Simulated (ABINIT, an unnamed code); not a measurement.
## A GW run on Sr3BiN (Pm-3m) in ABINIT, with inputs changed

Aim: change inputs of a GW run on Sr3BiN (Pm-3m) and see what moves.

Main program and level: ABINIT 10.8.3; LDA and many-body steps on it, plane waves.

### 1. Starting point

Symmetry: Pm-3m, No. 221, cubic system. Conventional cell: a = 5.235 Å, b = 5.235 Å, c = 5.235 Å, α = 90.00°, β = 90.00°, γ = 90.00°. Nearest to Sr lie 2 N at 2.62 Å. Nearest to Bi lie 12 Sr at 3.70 Å. Nearest to N lie 6 Sr at 2.62 Å. Farther neighbours and most contacts between anions are not listed.

The cell and positions are those that the Materials Project relaxed with its own functionals (PBE, PBE+U or r2SCAN), kept fixed. Spin-orbit coupling is left out unless a step names it.

### 2. Screening, 2×2×2 mesh, 203 bands, screening to 141.5 eV

This step: ABINIT 10.8.3; RPA screening on LDA, plane waves, norm-conserving pseudopotentials.

The RPA dielectric matrix is built and inverted for each q.

run.abi

```
acell 3*1.0 Angstrom
rprim 
  5.234939930000 0.000000000000 0.000000000000
  0.000000000000 5.234939930000 0.000000000000
  0.000000000000 0.000000000000 5.234939930000
ntypat 3
znucl 38 83 7
natom 5
typat 1 1 1 2 3
xred 
  0.500000000000 0.500000000000 0.000000000000
  0.000000000000 0.500000000000 0.500000000000
  0.500000000000 0.000000000000 0.500000000000
  0.000000000000 0.000000000000 0.000000000000
  0.500000000000 0.500000000000 0.500000000000
pp_dirpath "pseudos"
pseudos "Sr.upf, Bi.upf, N.upf"
ecut 36
ngkpt 2 2 2
nshiftk 1
shiftk 0 0 0
kptopt 1
chksymbreak 0
istwfk *1
occopt 1
irdwfk 1
optdriver 3
nband 203
ecuteps 5.2
inclvkb 2
awtr 1
symchi 1
indata_prefix "in"
outdata_prefix "out"
tmpdata_prefix "tmp"
```

Launch:

```console
$ OMP_NUM_THREADS=1 mpirun -n 8 abinit run.abi > log
```

The log of the run:

```text
.Version 10.8.3 of ABINIT. v10.8.2 released Aug 2026.

 Symmetries : space group Pm -3 m (#221); Bravais cP (primitive cubic)
[... echo of the input left out ...]
== DATASET  1 ==================================================================
-   mpi_nproc: 8, omp_nthreads: 1 (-1 if OMP is not activated)

--- !DatasetInfo
iteration_state: {dtset: 1, }
dimensions: {natom: 5, nkpt: 4, mband: 203, nsppol: 1, nspinor: 1, nspden: 1, mpw: 10026, }
cutoff_energies: {ecut:  36.0, pawecutdg:  -1.0, }
electrons: {nelect:   5.80000000E+01, charge:   0.00000000E+00, occopt:   1.00000000E+00, tsmear:   1.00000000E-02, }

 SCREENING: Calculation of the susceptibility and dielectric matrices

 Based on a program developped by R.W. Godby, V. Olevano, G. Onida, and L. Reining.
 Incorporated in ABINIT by V. Olevano, G.-M. Rignanese, and M. Torrent.
.Using double precision arithmetic ; gwpc =  8

[... cell and pseudopotentials left out ...]
--------------------------------------------------------------------------------

 ==== K-mesh for the wavefunctions ====
 Number of points in the irreducible wedge :     4
[... list of points left out ...]
 Together with 48 symmetry operations and time-reversal symmetry
 yields     8 points in the full Brillouin Zone.

 ==== Q-mesh for the screening function ====
 Number of points in the irreducible wedge :     4
[... list of points left out ...]
 Together with 48 symmetry operations and time-reversal symmetry
 yields     8 points in the full Brillouin Zone.

 setmesh: FFT mesh size selected  =    40x   40x   40
          total number of points  =        64000

 vcoul_init : cutoff-mode = AUXILIARY_FUNCTION
 q-points for optical limit:   1
     1)      0.000010    0.000020    0.000030

- screening: taking advantage of time-reversal symmetry
- Maximum band index for partially occupied states nbvw = 29
- Remaining bands to be divided among processors   nbcw = 174
- Number of bands treated by each node ~21

 Number of electrons calculated from density =   58.0000; Expected =   58.0000
 average of density, n =  0.059910
 r_s =    1.5854
 omega_plasma =   23.6104 [eV]

 calculating chi0 at frequencies [eV] :
  1    0.000000E+00    0.000000E+00
  2    0.000000E+00    2.361042E+01

--------------------------------------------------------------------------------
  q-point number  1        q = ( 0.000000, 0.000000, 0.000000) [r.l.u.]
--------------------------------------------------------------------------------
[... chi0 elements left out ...]
 For q-point:  0.000010 0.000020 0.000030
  dielectric constant = 763.4577
  dielectric constant without local fields = 877.4763

  Average fulfillment of the sum rule on Im[epsilon] for q-point    1 :     73.36  [%]
[... wings left out ...]
  q-point number  2        q = ( 0.500000, 0.000000, 0.000000) [r.l.u.]
--------------------------------------------------------------------------------
[... chi0 elements left out ...]
  Average fulfillment of the sum rule on Im[epsilon] for q-point    2 :     79.07  [%]

 [... 2 further q-points ...]
```

The job ended after 41 s (8 MPI ranks of Arm Neoverse V1, shared host; peak memory 3 GiB; 5.4 min of CPU time).

Numbers from this step:

```yaml
eps_infinity_with_local_fields_on_this_mesh_along_the_program_s_q_direction: 763.5
the_same_without_local_fields: 877.5
plasma_frequency: 23.61 eV
plane_waves_in_the_screening_matrix: 515
```

Local fields lower ε∞ by 13 %. The value itself is an artefact of the mesh, where one narrow direct gap carries too much weight.

### 3. Base

The self-energy is evaluated for the states that the input lists, and the levels follow from it, in one-shot runs by the linearised quasiparticle equation.

This step: G0W0 on LDA, plane waves, norm-conserving pseudopotentials.

Changes to run.abi since step 2:

```diff
@@ -26,8 +26,15 @@
 irdwfk 1
-optdriver 3
+optdriver 4
 nband 203
+gwcalctyp 0
+ecutsigx 36
+symsigma 1
+nkptgw 1
+kptgw 
+  0.0000000000 0.0000000000 0.0000000000
+bdgw 
+  27 31
 ecuteps 5.2
-inclvkb 2
-awtr 1
-symchi 1
+irdscr 1
+ppmodel 1
 indata_prefix "in"
```

The log of the run:

```text
.Version 10.8.3 of ABINIT. v10.8.2 released Aug 2026.

 Symmetries : space group Pm -3 m (#221); Bravais cP (primitive cubic)
[... echo of the input left out ...]
== DATASET  1 ==================================================================
-   mpi_nproc: 8, omp_nthreads: 1 (-1 if OMP is not activated)

--- !DatasetInfo
iteration_state: {dtset: 1, }
dimensions: {natom: 5, nkpt: 4, mband: 203, nsppol: 1, nspinor: 1, nspden: 1, mpw: 10026, }
cutoff_energies: {ecut:  36.0, pawecutdg:  -1.0, }
electrons: {nelect:   5.80000000E+01, charge:   0.00000000E+00, occopt:   1.00000000E+00, tsmear:   1.00000000E-02, }

 SIGMA: Calculation of the GW corrections

 Based on a program developped by R.W. Godby, V. Olevano, G. Onida, and L. Reining.
 Incorporated in ABINIT by V. Olevano, G.-M. Rignanese, and M. Torrent.
.Using double precision arithmetic ; gwpc =  8

[... cell and pseudopotentials left out ...]
--------------------------------------------------------------------------------

 ==== K-mesh for the wavefunctions ====
 Number of points in the irreducible wedge :     4
[... list of points left out ...]
 Together with 48 symmetry operations and time-reversal symmetry
 yields     8 points in the full Brillouin Zone.

 ==== Q-mesh for screening function ====
 Number of points in the irreducible wedge :     4
[... list of points left out ...]
 Together with 48 symmetry operations and time-reversal symmetry
 yields     8 points in the full Brillouin Zone.

 vcoul_init : cutoff-mode = AUXILIARY_FUNCTION
 q-points for optical limit:   1
     1)      0.000010    0.000020    0.000030
 setmesh: FFT mesh size selected  =    54x   54x   54
          total number of points  =       157464

 Number of electrons calculated from density =   58.0000; Expected =   58.0000
 average of density, n =  0.059910
 r_s =    1.5854
 omega_plasma =   23.6104 [eV]

 === KS Band Gaps ===
  >>>> For spin  1
   Minimum direct gap =   0.2585 [eV], located at k-point      :   0.0000  0.0000  0.0000
   Fundamental gap    =   0.2585 [eV], Top of valence bands at :   0.0000  0.0000  0.0000
                                       Bottom of conduction at :   0.0000  0.0000  0.0000
 SIGMA fundamental parameters:
 PLASMON POLE MODEL  1
 number of plane-waves for SigmaX                 9939
 number of plane-waves for SigmaC and W            515
 number of plane-waves for wavefunctions          9939
 number of bands                                   203
 number of independent spin polarizations            1
 number of spinorial components                      1
 number of k-points in IBZ                           4
 number of q-points in IBZ                           4
 number of symmetry operations                      48
 number of k-points in BZ                            8
 number of q-points in BZ                            8
 number of frequencies for dSigma/dE                 9
 frequency step for dSigma/dE [eV]                0.25
 number of omega for Sigma on real axis              0
 max omega for Sigma on real axis  [eV]           0.00
 zcut for avoiding poles [eV]                     0.10

 EPSILON^-1 parameters (SCR file):
 dimension of the eps^-1 matrix on file            515
 dimension of the eps^-1 matrix used               515
 number of plane-waves for wavefunctions          9939
 number of bands                                   203
 number of q-points in IBZ                           4
 number of frequencies                               2
 number of real frequencies                          1
 number of imag frequencies                          1

 matrix elements of self-energy operator (all in [eV])

 Perturbative Calculation

--- !SelfEnergy_ee
iteration_state: {dtset: 1, }
kpoint     : [   0.000,    0.000,    0.000, ]
spin       : 1
KS_gap     :    0.259
QP_gap     :    0.470
Delta_QP_KS:    0.212
data: !SigmaeeData |
     Band     E0 <VxcDFT>   SigX SigC(E0)      Z dSigC/dE  Sig(E)    E-E0       E
       27   6.971 -14.528 -17.047   2.775   0.750  -0.334 -14.336   0.192   7.162
       28   6.971 -14.528 -17.047   2.775   0.750  -0.334 -14.336   0.192   7.162
       29   6.971 -14.528 -17.047   2.775   0.750  -0.334 -14.336   0.192   7.162
       30   7.229  -8.597  -4.130  -3.969   0.810  -0.234  -8.194   0.404   7.633
       31   7.229  -8.597  -4.130  -3.969   0.810  -0.234  -8.194   0.404   7.633

== END DATASET(S) ==============================================================
================================================================================

 -outvars: echo values of variables after computation  --------
           etotal      0.0000000000E+00
            nband         203
             nkpt           4
          spgroup         221
 [... the other variables as echoed above ...]

 Calculation completed.
```

Wall time 11 s (8 MPI ranks); peak memory 2.4 GiB.

Numbers from this step:

| Property | Result |
| --- | --- |
| G0W0 gap on the points computed | 0.4710 eV |
| starting gap on the mesh | 0.2585 eV |
| k of the valence top | 0, 0, 0 |
| k of the conduction bottom | 0, 0, 0 |
| Z at the valence top | 0.75 |
| Z at the conduction bottom | 0.81 |
| least direct G0W0 gap on the computed points | 0.4710 eV |

The gap on the mesh goes from 0.26 eV to 0.47 eV, a correction of +0.21 eV.

### 4. Exchange cutoff

Changes to run.abi since step 3:

```diff
@@ -29,3 +29,3 @@
 gwcalctyp 0
-ecutsigx 36
+ecutsigx 5.4
 symsigma 1
```

The log of the run:

```text
.Version 10.8.3 of ABINIT. v10.8.2 released Aug 2026.

 Symmetries : space group Pm -3 m (#221); Bravais cP (primitive cubic)
[... echo of the input left out ...]
== DATASET  1 ==================================================================
-   mpi_nproc: 8, omp_nthreads: 1 (-1 if OMP is not activated)

--- !DatasetInfo
iteration_state: {dtset: 1, }
dimensions: {natom: 5, nkpt: 4, mband: 203, nsppol: 1, nspinor: 1, nspden: 1, mpw: 10026, }
cutoff_energies: {ecut:  36.0, pawecutdg:  -1.0, }
electrons: {nelect:   5.80000000E+01, charge:   0.00000000E+00, occopt:   1.00000000E+00, tsmear:   1.00000000E-02, }

 SIGMA: Calculation of the GW corrections

 Based on a program developped by R.W. Godby, V. Olevano, G. Onida, and L. Reining.
 Incorporated in ABINIT by V. Olevano, G.-M. Rignanese, and M. Torrent.
.Using double precision arithmetic ; gwpc =  8

[... cell and pseudopotentials left out ...]
--------------------------------------------------------------------------------

 ==== K-mesh for the wavefunctions ====
 Number of points in the irreducible wedge :     4
[... list of points left out ...]
 Together with 48 symmetry operations and time-reversal symmetry
 yields     8 points in the full Brillouin Zone.

 ==== Q-mesh for screening function ====
 Number of points in the irreducible wedge :     4
[... list of points left out ...]
 Together with 48 symmetry operations and time-reversal symmetry
 yields     8 points in the full Brillouin Zone.

 vcoul_init : cutoff-mode = AUXILIARY_FUNCTION
 q-points for optical limit:   1
     1)      0.000010    0.000020    0.000030
 setmesh: FFT mesh size selected  =    40x   40x   40
          total number of points  =        64000

 Number of electrons calculated from density =   58.0000; Expected =   58.0000
[...]
number of q-points in IBZ                           4
 number of symmetry operations                      48
 number of k-points in BZ                            8
 number of q-points in BZ                            8
 number of frequencies for dSigma/dE                 9
 frequency step for dSigma/dE [eV]                0.25
 number of omega for Sigma on real axis              0
 max omega for Sigma on real axis  [eV]           0.00
 zcut for avoiding poles [eV]                     0.10

 EPSILON^-1 parameters (SCR file):
 dimension of the eps^-1 matrix on file            515
 dimension of the eps^-1 matrix used               515
 number of plane-waves for wavefunctions          9939
 number of bands                                   203
 number of q-points in IBZ                           4
 number of frequencies                               2
 number of real frequencies                          1
 number of imag frequencies                          1

 matrix elements of self-energy operator (all in [eV])

 Perturbative Calculation

--- !SelfEnergy_ee
iteration_state: {dtset: 1, }
kpoint     : [   0.000,    0.000,    0.000, ]
spin       : 1
KS_gap     :    0.259
QP_gap     :    0.168
Delta_QP_KS:   -0.091
data: !SigmaeeData |
     Band     E0 <VxcDFT>   SigX SigC(E0)      Z dSigC/dE  Sig(E)    E-E0       E
       27   6.971 -14.528 -16.497   2.775   0.750  -0.334 -13.924   0.604   7.575
       28   6.971 -14.528 -16.497   2.775   0.750  -0.334 -13.924   0.604   7.575
       29   6.971 -14.528 -16.497   2.775   0.750  -0.334 -13.924   0.604   7.575
       30   7.229  -8.597  -3.995  -3.969   0.810  -0.234  -8.084   0.513   7.743
       31   7.229  -8.597  -3.995  -3.969   0.810  -0.234  -8.084   0.513   7.743

== END DATASET(S) ==============================================================
================================================================================

 -outvars: echo values of variables after computation  --------
           etotal      0.0000000000E+00
            nband         203
             nkpt           4
          spgroup         221
 [... the other variables as echoed above ...]

 Calculation completed.
```

The job ended after 11 s (8 MPI ranks; peak memory 2.3 GiB).

Numbers from this step:

| Property | Result |
| --- | --- |
| G0W0 gap on the points computed | 0.1680 eV |
| starting gap on the mesh | 0.2585 eV |
| k of the valence top | 0, 0, 0 |
| k of the conduction bottom | 0, 0, 0 |
| Z at the valence top | 0.75 |
| Z at the conduction bottom | 0.81 |
| least direct G0W0 gap on the computed points | 0.1680 eV |

### 5. Exchange cutoff of one hartree

Changes to run.abi since step 4:

```diff
@@ -29,3 +29,3 @@
 gwcalctyp 0
-ecutsigx 5.4
+ecutsigx 1
 symsigma 1
```

The log of the run:

```text
.Version 10.8.3 of ABINIT. v10.8.2 released Aug 2026.

 Symmetries : space group Pm -3 m (#221); Bravais cP (primitive cubic)
[... echo of the input left out ...]
== DATASET  1 ==================================================================
-   mpi_nproc: 8, omp_nthreads: 1 (-1 if OMP is not activated)

--- !DatasetInfo
iteration_state: {dtset: 1, }
dimensions: {natom: 5, nkpt: 4, mband: 203, nsppol: 1, nspinor: 1, nspden: 1, mpw: 10026, }
cutoff_energies: {ecut:  36.0, pawecutdg:  -1.0, }
electrons: {nelect:   5.80000000E+01, charge:   0.00000000E+00, occopt:   1.00000000E+00, tsmear:   1.00000000E-02, }

 SIGMA: Calculation of the GW corrections

 Based on a program developped by R.W. Godby, V. Olevano, G. Onida, and L. Reining.
 Incorporated in ABINIT by V. Olevano, G.-M. Rignanese, and M. Torrent.
.Using double precision arithmetic ; gwpc =  8

[... cell and pseudopotentials left out ...]
--------------------------------------------------------------------------------

 ==== K-mesh for the wavefunctions ====
 Number of points in the irreducible wedge :     4
[... list of points left out ...]
 Together with 48 symmetry operations and time-reversal symmetry
 yields     8 points in the full Brillouin Zone.

 ==== Q-mesh for screening function ====
 Number of points in the irreducible wedge :     4
[... list of points left out ...]
 Together with 48 symmetry operations and time-reversal symmetry
 yields     8 points in the full Brillouin Zone.

 vcoul_init : cutoff-mode = AUXILIARY_FUNCTION
 q-points for optical limit:   1
     1)      0.000010    0.000020    0.000030
 setmesh: FFT mesh size selected  =    32x   32x   32
          total number of points  =        32768

 Number of electrons calculated from density =   58.0000; Expected =   58.0000
[...]
number of q-points in IBZ                           4
 number of symmetry operations                      48
 number of k-points in BZ                            8
 number of q-points in BZ                            8
 number of frequencies for dSigma/dE                 9
 frequency step for dSigma/dE [eV]                0.25
 number of omega for Sigma on real axis              0
 max omega for Sigma on real axis  [eV]           0.00
 zcut for avoiding poles [eV]                     0.10

 EPSILON^-1 parameters (SCR file):
 dimension of the eps^-1 matrix on file            515
 dimension of the eps^-1 matrix used                33
 number of plane-waves for wavefunctions          9939
 number of bands                                   203
 number of q-points in IBZ                           4
 number of frequencies                               2
 number of real frequencies                          1
 number of imag frequencies                          1

 matrix elements of self-energy operator (all in [eV])

 Perturbative Calculation

--- !SelfEnergy_ee
iteration_state: {dtset: 1, }
kpoint     : [   0.000,    0.000,    0.000, ]
spin       : 1
KS_gap     :    0.259
QP_gap     :   -2.074
Delta_QP_KS:   -2.332
data: !SigmaeeData |
     Band     E0 <VxcDFT>   SigX SigC(E0)      Z dSigC/dE  Sig(E)    E-E0       E
       27   6.971 -14.528 -12.268   2.802   0.793  -0.262 -10.516   4.012  10.982
       28   6.971 -14.528 -12.268   2.802   0.793  -0.262 -10.516   4.012  10.982
       29   6.971 -14.528 -12.268   2.802   0.793  -0.262 -10.516   4.012  10.982
       30   7.229  -8.597  -2.686  -3.853   0.816  -0.226  -6.918   1.679   8.908
       31   7.229  -8.597  -2.686  -3.853   0.816  -0.226  -6.918   1.679   8.908

== END DATASET(S) ==============================================================
================================================================================

 -outvars: echo values of variables after computation  --------
           etotal      0.0000000000E+00
            nband         203
             nkpt           4
          spgroup         221
 [... the other variables as echoed above ...]

 Calculation completed.
```

Run time: 4 s. Hardware: 8 MPI ranks; peak memory 0.46 GiB.

The run ended normally, though the input holds a fault or crude settings.

The fault put into this input: exchange cutoff of one hartree. It printed a gap of -2.07 eV, an artefact of the input.

### 6. Side by side

Times are wall times on 8 MPI ranks of Arm Neoverse V1, shared host, good to a factor of about two. A run's time includes the screening step that it read.

```tsv
run	mesh	bands	screening cutoff (eV)	DFT gap (eV)	gap on the mesh (eV)	direct (eV)	ε∞ used	time
base	2×2×2	203	141.5	0.259	0.471	0.471	763.46	52 s
exchange cutoff	2×2×2	203	141.5	0.259	0.168	0.168	763.46	51 s
```

### 7. What came out

```
base            : 0.471 eV
exchange cutoff : 0.168 eV
known limits    : not at the basis limit; model gap, bands may invert with spin-orbit coupling; screening runs away on this mesh; no spin-orbit coupling; coarse k mesh
```

What this shows: Exchange cutoff: −0.303 eV against base (keys changed: ecutsigx). Bands and cutoff are finite, so the gap is not at the basis limit. The miss can reach some tenths of an eV and take either sign; the mesh is an error of its own. In the G0W0 runs levels were corrected at 1 k point alone, so a gap called «on the mesh» is the least over those, and an edge elsewhere would be missed. The 2×2×2 mesh is coarse for this cell, which bears on the long-range parts of exchange and screening. Where an edge is built on 6p states of lead, bismuth or thallium, scalar-relativistic gaps usually stand too wide, by a few tenths to over one eV. With atoms this heavy and so narrow a gap, spin-orbit coupling can invert the bands. These scalar-relativistic gaps are then model values, not to be set against experiment, and a spin-orbit change taken from DFT can't simply be added. For the LDA start: On this mesh the RPA ε∞ passes 90, more than nearly any semiconductor shows; a coarse mesh does this where one point with a narrow direct gap carries much weight. The screening is then too strong, and the G0W0 gap should not be taken as the material's.

[Paths, hosts, dates, memory and timing lines, banners, echoed tables and standing remarks are left out of the program output.]

[Logs are printed without paths, hosts, clocks, repeated set-up lines and the standing remarks that a program may print on its own settings, such as how far it seeks lower states.]

[Runs of the session that timed out or met a known fault of the program may be left out.]

[Hosts, paths, dates, database ids (printed as entryN), source tags and the programs' standing remarks are cut or masked in the printed files.]

[G0W0 gaps are taken among the corrected bands and points alone; a level outside them can change the order at an edge.]

[Where the unnamed code stands beside ABINIT at settings called matched, ABINIT's density can come from a denser mesh and the files from another edition; pairs whose starting gaps differed by over 0.03 eV were left out, so agreement reads better than it is.]
